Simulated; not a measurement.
**Gd2O3: parallel and opposed starts**

A self-consistent run ends on one state, which hangs on the start. Several orders of Gd2O3 are therefore started and their energies compared.

Calculated with an electronic-structure code; PBEsol with U = 6 eV on Gd f; plane-wave spin-polarised DFT, collinear, default PAW files, self-consistent single point.

Most raw output is cut from this account.

## 1. The structure

It takes space group C2/m (No. 12, monoclinic). The conventional cell has a = 14.137 Å, b = 3.563 Å, c = 8.762 Å, α = 90.00°, β = 100.06°, γ = 90.00°. Nearest to Gd lie 6 O at 2.23 to 2.52 Å. Nearest to Gd lie 7 O at 2.27 to 2.75 Å. Nearest to Gd lie 7 O at 2.27 to 2.61 Å. O has 5 Gd at 2.29 to 2.52 Å nearest. Nearest to O lie 4 Gd at 2.23 to 2.29 Å. Nearest to O lie 4 Gd at 2.24 to 2.43 Å. Farther neighbours and most contacts between anions are not listed.

## 2. Order 1, typed as ferro ++++++

The density is converged from the given moments; the state reached depends on that start.

All moments start parallel, the simplest order.

File input.yaml:

```yaml
crystal:
  lattice:
    - [7.0684580456, -1.78135241, 0.0]
    - [7.0684580456, 1.78135241, 0.0]
    - [-1.5306507907, 0.0, 8.6268803455]
  atoms:
    - { symbol: Gd, position: [0.96703085, 0.96703085, 0.1867099], spin: 7.0 }
    - { symbol: Gd, position: [0.30935179, 0.30935179, 0.86206657], spin: 7.0 }
    - { symbol: Gd, position: [0.69064821, 0.69064821, 0.13793343], spin: 7.0 }
    - { symbol: Gd, position: [0.3650096, 0.3650096, 0.51209393], spin: 7.0 }
    - { symbol: Gd, position: [0.03296915, 0.03296915, 0.8132901], spin: 7.0 }
    - { symbol: Gd, position: [0.6349904, 0.6349904, 0.48790607], spin: 7.0 }
    - { symbol: O, position: [0.87179636, 0.87179636, 0.71657722] }
    - { symbol: O, position: [0.82490658, 0.82490658, 0.02901724] }
    - { symbol: O, position: [0.47187954, 0.47187954, 0.34362733] }
    - { symbol: O, position: [0.20525792, 0.20525792, 0.62402487] }
    - { symbol: O, position: [0.52812046, 0.52812046, 0.65637267] }
    - { symbol: O, position: [0.12820365, 0.12820365, 0.28342278] }
    - { symbol: O, position: [0.5, 0.5, 0.0] }
    - { symbol: O, position: [0.17509343, 0.17509343, 0.97098276] }
    - { symbol: O, position: [0.79474208, 0.79474208, 0.37597513] }
magnetization:
  spin_polarized: true
kpoints:
  mp_grid: { grid: [8, 8, 4] }
hamiltonian:
  xc: pbesol
  hubbard:
    sites: [{ species: Gd, l: f, u_eff: 6.0 }]
    projectors: ortho-atomic
scf:
  occupations: { method: fermi_dirac, width: 0.02 }
  lower_state_search: "off"
checkpoint:
  write: ground.run
  compress: false
  write_wavefunctions: false
  write_every: 100000
```

On the command line:

```console
dft run input.yaml --threads 32 --pin off --max-ram 92160MiB --backend cuda --events-out ev --progress --plain --runs-dir out --max-vram 78GiB
```

Run time: 7.8 s. Hardware: 1 × NVIDIA GB200 with 32 threads of Arm Neoverse V2, shared host; peak memory 1.8 GiB.

Site moment by atom:

```
atom  site moment (μB)
 Gd1              6.82
 Gd2              6.84
 Gd3              6.84
 Gd4              6.85
 Gd5              6.82
 Gd6              6.85
  O7             -0.04
  O8             -0.03
  O9             -0.04
 O10             -0.04
 O11             -0.04
 O12             -0.04
 O13             -0.03
 O14             -0.03
 O15             -0.04
```

The run ends ferromagnetic, with moments up to 6.85 μB.

## 3. Start 2: antiferro +++−−−

Opposed moments come next; the k mesh has the same density, so that energies compare.

Edit input.yaml of step 2 so:

```diff
@@ -9,5 +9,5 @@
     - { symbol: Gd, position: [0.69064821, 0.69064821, 0.13793343], spin: 7.0 }
-    - { symbol: Gd, position: [0.3650096, 0.3650096, 0.51209393], spin: 7.0 }
-    - { symbol: Gd, position: [0.03296915, 0.03296915, 0.8132901], spin: 7.0 }
-    - { symbol: Gd, position: [0.6349904, 0.6349904, 0.48790607], spin: 7.0 }
+    - { symbol: Gd, position: [0.3650096, 0.3650096, 0.51209393], spin: -7.0 }
+    - { symbol: Gd, position: [0.03296915, 0.03296915, 0.8132901], spin: -7.0 }
+    - { symbol: Gd, position: [0.6349904, 0.6349904, 0.48790607], spin: -7.0 }
     - { symbol: O, position: [0.87179636, 0.87179636, 0.71657722] }
```

Elapsed: 12 s, on 1 × NVIDIA GB200 with 32 threads; peak memory 1.7 GiB; 2.5 min of CPU time.

Site moment by atom:

```
atom  site moment (μB)
 Gd1              6.82
 Gd2              6.84
 Gd3              6.84
 Gd4             -6.85
 Gd5             -6.82
 Gd6             -6.85
  O7              0.01
  O8             -0.03
  O9              0.00
 O10              0.02
 O11              0.04
 O12             -0.01
 O13             -0.01
 O14             -0.02
 O15              0.02
```

The run ends antiferromagnetic, with moments up to 6.85 μB, 0.358 meV an atom below the first run in free energy.

## 4. Run 3 (antiferro +−+−−+)

A self-consistent run from these starting moments shows which magnetic state they lead to.

Edit input.yaml of step 3 so:

```diff
@@ -7,3 +7,3 @@
     - { symbol: Gd, position: [0.96703085, 0.96703085, 0.1867099], spin: 7.0 }
-    - { symbol: Gd, position: [0.30935179, 0.30935179, 0.86206657], spin: 7.0 }
+    - { symbol: Gd, position: [0.30935179, 0.30935179, 0.86206657], spin: -7.0 }
     - { symbol: Gd, position: [0.69064821, 0.69064821, 0.13793343], spin: 7.0 }
@@ -11,3 +11,3 @@
     - { symbol: Gd, position: [0.03296915, 0.03296915, 0.8132901], spin: -7.0 }
-    - { symbol: Gd, position: [0.6349904, 0.6349904, 0.48790607], spin: -7.0 }
+    - { symbol: Gd, position: [0.6349904, 0.6349904, 0.48790607], spin: 7.0 }
     - { symbol: O, position: [0.87179636, 0.87179636, 0.71657722] }
```

Elapsed: 12 s, on 1 × NVIDIA GB200 with 32 threads; peak memory 1.7 GiB; 2.7 min of CPU time.

Site moment by atom:

```
atom  site moment (μB)
 Gd1              6.82
 Gd2             -6.84
 Gd3              6.84
 Gd4             -6.85
 Gd5             -6.82
 Gd6              6.85
  O7              0.04
  O8              0.00
  O9             -0.02
 O10             -0.01
 O11              0.02
 O12             -0.04
 O13              0.00
 O14              0.00
 O15              0.01
```

The run ends antiferromagnetic, with moments up to 6.85 μB, 0.534 meV an atom below the first run in free energy.

## 5. Start 4: antiferro ++−−−+

Edit input.yaml of step 4 so:

```diff
@@ -7,4 +7,4 @@
     - { symbol: Gd, position: [0.96703085, 0.96703085, 0.1867099], spin: 7.0 }
-    - { symbol: Gd, position: [0.30935179, 0.30935179, 0.86206657], spin: -7.0 }
-    - { symbol: Gd, position: [0.69064821, 0.69064821, 0.13793343], spin: 7.0 }
+    - { symbol: Gd, position: [0.30935179, 0.30935179, 0.86206657], spin: 7.0 }
+    - { symbol: Gd, position: [0.69064821, 0.69064821, 0.13793343], spin: -7.0 }
     - { symbol: Gd, position: [0.3650096, 0.3650096, 0.51209393], spin: -7.0 }
```

Wall time 10 s (1 × NVIDIA GB200 with 32 threads); peak memory 1.7 GiB; 2.1 min of CPU time.

The run ends antiferromagnetic, with moments up to 6.84 μB, 0.518 meV an atom below the first run in free energy.

## 6. Order 5, typed as antiferro +−++−−

input.yaml, the sections that differ from step 5:

```yaml
crystal:
  lattice:
    - [7.0684580456, -1.78135241, 0.0]
    - [7.0684580456, 1.78135241, 0.0]
    - [-1.5306507907, 0.0, 8.6268803455]
  atoms:
    - { symbol: Gd, position: [0.96703085, 0.96703085, 0.1867099], spin: 7.0 }
    - { symbol: Gd, position: [0.30935179, 0.30935179, 0.86206657], spin: -7.0 }
    - { symbol: Gd, position: [0.69064821, 0.69064821, 0.13793343], spin: 7.0 }
    - { symbol: Gd, position: [0.3650096, 0.3650096, 0.51209393], spin: 7.0 }
    - { symbol: Gd, position: [0.03296915, 0.03296915, 0.8132901], spin: -7.0 }
    - { symbol: Gd, position: [0.6349904, 0.6349904, 0.48790607], spin: -7.0 }
    - { symbol: O, position: [0.87179636, 0.87179636, 0.71657722] }
    - { symbol: O, position: [0.82490658, 0.82490658, 0.02901724] }
    - { symbol: O, position: [0.47187954, 0.47187954, 0.34362733] }
    - { symbol: O, position: [0.20525792, 0.20525792, 0.62402487] }
    - { symbol: O, position: [0.52812046, 0.52812046, 0.65637267] }
    - { symbol: O, position: [0.12820365, 0.12820365, 0.28342278] }
    - { symbol: O, position: [0.5, 0.5, 0.0] }
    - { symbol: O, position: [0.17509343, 0.17509343, 0.97098276] }
    - { symbol: O, position: [0.79474208, 0.79474208, 0.37597513] }
# magnetization, kpoints, hamiltonian, scf, checkpoint: as in step 5
```

Run time: 11 s. Hardware: 1 × NVIDIA GB200 with 32 threads; peak memory 1.7 GiB.

The run ends antiferromagnetic, with moments up to 6.84 μB, 0.578 meV an atom below the first run in free energy.

## 7. The states side by side

Lowest of the starts tried; no proof of the ground state. Ranking, by row:

```
     typed order        final state  order kept  energy over the lowest (meV an atom)  energy (meV a magnetic atom)  largest moment (μB)  net moment (μB a cell)  atoms
antiferro +-++--  antiferromagnetic         yes                                     0                             0                6.845                       0     15
antiferro +-+--+  antiferromagnetic         yes                                 0.044                          0.11                6.846                       0     15
antiferro ++---+  antiferromagnetic         yes                                  0.06                          0.15                6.845                       0     15
antiferro +++---  antiferromagnetic         yes                                  0.22                          0.55                6.845                       0     15
    ferro ++++++      ferromagnetic         yes                                 0.578                         1.445                6.845                      42     15
```

## 8. Check by the couplings

Couplings from a run on the lowest state (constrained moments), the nearest shells, then any above a tenth of the largest J:

```
 pair  distance (Å)  mean J (meV)  range within the shell (meV)
Gd–Gd          3.30         0.183                             0
Gd–Gd          3.56       0.00990                         0.097
Gd–Gd          3.64        -0.236                             0
Gd–Gd          3.68        -0.160                         0.062
Gd–Gd          3.72       -0.0907                             0
Gd–Gd          3.74        -0.146                             0
Gd–Gd          3.85       -0.0543                        0.0059
Gd–Gd          3.86        -0.111                             0
Gd–Gd          4.14       -0.0250                             0
Gd–Gd          4.85       -0.0951                             0
Gd–Gd          5.03        -0.129                             0
Gd–Gd          5.51       -0.0649                             0
```

With E = −Σ J e·e over ordered pairs, summed pair by pair out to 6.67 Å, the orders cost (meV a magnetic atom):

```
     typed order  self-consistent  from the couplings
antiferro +-++--              0.0                 0.0
antiferro +-+--+              0.1                 0.3
antiferro ++---+              0.2                 0.4
antiferro +++---              0.5                 0.8
    ferro ++++++              1.4                 1.6
```

## 9. Summary of results

```json
{"lowest state found": "antiferromagnetic (typed antiferro +−++−−)", "largest site moment in that state": "6.84 μB", "net moment a cell in that state": "0 μB", "next state": "antiferromagnetic, 0.110 meV a magnetic atom higher"}
```

**Reading.** Of the runs that finished, the antiferromagnetic state from the start «antiferro +−++−−» lies lowest, with moments up to 6.84 μB, 0.11 meV a magnetic atom below the next, another antiferromagnetic state. The two lowest states lie so close that the mesh, the functional or spin–orbit coupling could swap them. The moments on Gd change by no more than 1 % between the orders, so they keep their size. A coupling run on the lowest state with moments reads a negative rotation (-1.2 meV a cell at q = (-0.50, -0.50, 0.00) of its cell, a point of a coarse mesh), so another order, collinear or not, may lie lower; for orders in the ranking the self-consistent energies outweigh this reading. The couplings rank the orders as the self-consistent runs do; the largest miss is 0.266 meV, on an order at 0.150 meV.

**Limits.** Only 5 distinct end states were reached, which is no proof of the ground state: further patterns and wavevectors are not in the ranking. The cell is a computed entry of a database, at its computed volume; whether it is the phase that this substance takes at low temperature was not checked, so the results belong to this structure alone. The program's own search for lower states was off in the run that this rests on. The 4f shell is half filled, so it carries no orbital moment to first order.

[Logs and program files are shortened in this print: banners, set-up blocks, solver, clock and traceback lines can be left out without a mark of their own.]

[Logs are printed without paths, hosts, clocks, repeated set-up lines and the standing remarks that a program may print on its own settings, such as how far it seeks lower states.]

[Hosts, paths, dates, database ids (printed as entryN), source tags and the programs' standing remarks are cut or masked in the printed files.]

[Where a cell is said to come from a database of computed structures, the database is the Materials Project.]
